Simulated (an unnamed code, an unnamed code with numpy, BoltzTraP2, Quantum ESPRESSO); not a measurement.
## BN: Seebeck coefficient, 900 K against p-type doping, fitted and tested on a withheld row

System: BN, 1 B and 1 N in the cell, space group Cm. Cell as run: a = 2.487, b = 2.487, c = 3.478 Å, angles 100.4, 100.2, 119.9°, 2 atoms.

Method: DFT LDA, scalar-relativistic, plane waves, PseudoDojo norm-conserving pseudopotentials (Quantum ESPRESSO 7.5 and the unnamed code). Semilocal functionals usually give gaps that are too small, and light masses that are too light along with them.

Boltzmann transport in rigid bands with a constant relaxation time, without phonon drag. Mean of the diagonal.

Computed values, one withheld:

```csv
p-type doping (cm⁻³),"Seebeck coefficient, 900 K (μV/K)"
1.000e17,901.3
1.000e18,?
3.000e18,608.4
1.000e19,504.9
3.000e19,411.2
1.000e20,310.5
3.000e20,224.2
1.000e21,145.1
```

Q: Fit the rows given and predict the Seebeck coefficient, 900 K at p-type doping = 1.000e18 cm⁻³.

**Law.** For a non-degenerate semiconductor the Seebeck coefficient moves by (k/e) ln 10 = 198 μV/K for each decade of carriers, a straight line in log10 n. Only rows with |S| over 200 μV/K (a picked bound, near the onset of degeneracy) and past any maximum of |S| are used. In symbols, S = c0 + c1 log10 n, with Seebeck coefficient, 900 K in μV/K.

**Fit.** Least squares on 6 rows: the means are 19.0718 for log10 n and 493.417 for the value; the sums about the means are Sxx = 7.65163 and Sxy = -1495.67. So c1 = Sxy/Sxx = -195.471 and c0 = 493.417 − c1 × 19.0718 = 4221.4.

```csv
p-type doping (cm⁻³),log10 n,computed,fit,computed − fit
1.000e17,17,901.3,898.39,2.91
3.000e18,18.477,608.4,609.68,-1.28
1.000e19,19,504.9,507.45,-2.55
3.000e19,19.477,411.2,414.21,-3.01
1.000e20,20,310.5,311.98,-1.48
3.000e20,20.477,224.2,218.74,5.46
```

The slope is -195 μV/K a decade, 99 % of the non-degenerate 198.

**Prediction.** At p-type doping = 1.000e18 cm⁻³, log10 n = 18, so the law predicts 702.92 μV/K. The computed value is 703.0 μV/K, 0.08 above the prediction (under 0.1 % of it). The row lies between fitted rows, so this is an interpolation. The miss is smaller than the rms residual of the fit, 3.10.

Wall times in the study that this comes from, which may hold more runs than are used here (unnamed code, LDA, BN, 2 atoms, cutoff 1142.9 eV), all on 4 threads of Arm Neoverse V2, shared host:

| run | k-mesh | dense mesh | runs | wall time |
| --- | --- | --- | --- | --- |
| SCF | 8×8×8 | – | 1 | 1.8 s |
| relaxation of atoms | 10×10×10 | – | 1 | 6.4 s |
| SCF, dense-mesh levels and bands, from a saved state | 10×10×10 | 8×8×8 | 1 | 5.1 s |
| SCF and states at listed k-points, from a saved state | 10×10×10 | – | 3 | 3.7 to 4.4 s each |

[Launcher and loader lines and one remark on files are left out of these logs.]

[Logs are printed without paths, hosts, clocks, repeated set-up lines and the standing remarks that a program may print on its own settings, such as how far it seeks lower states.]

[Hosts, paths, dates, database ids (printed as entryN), source tags and the programs' standing remarks are cut or masked in the printed files.]
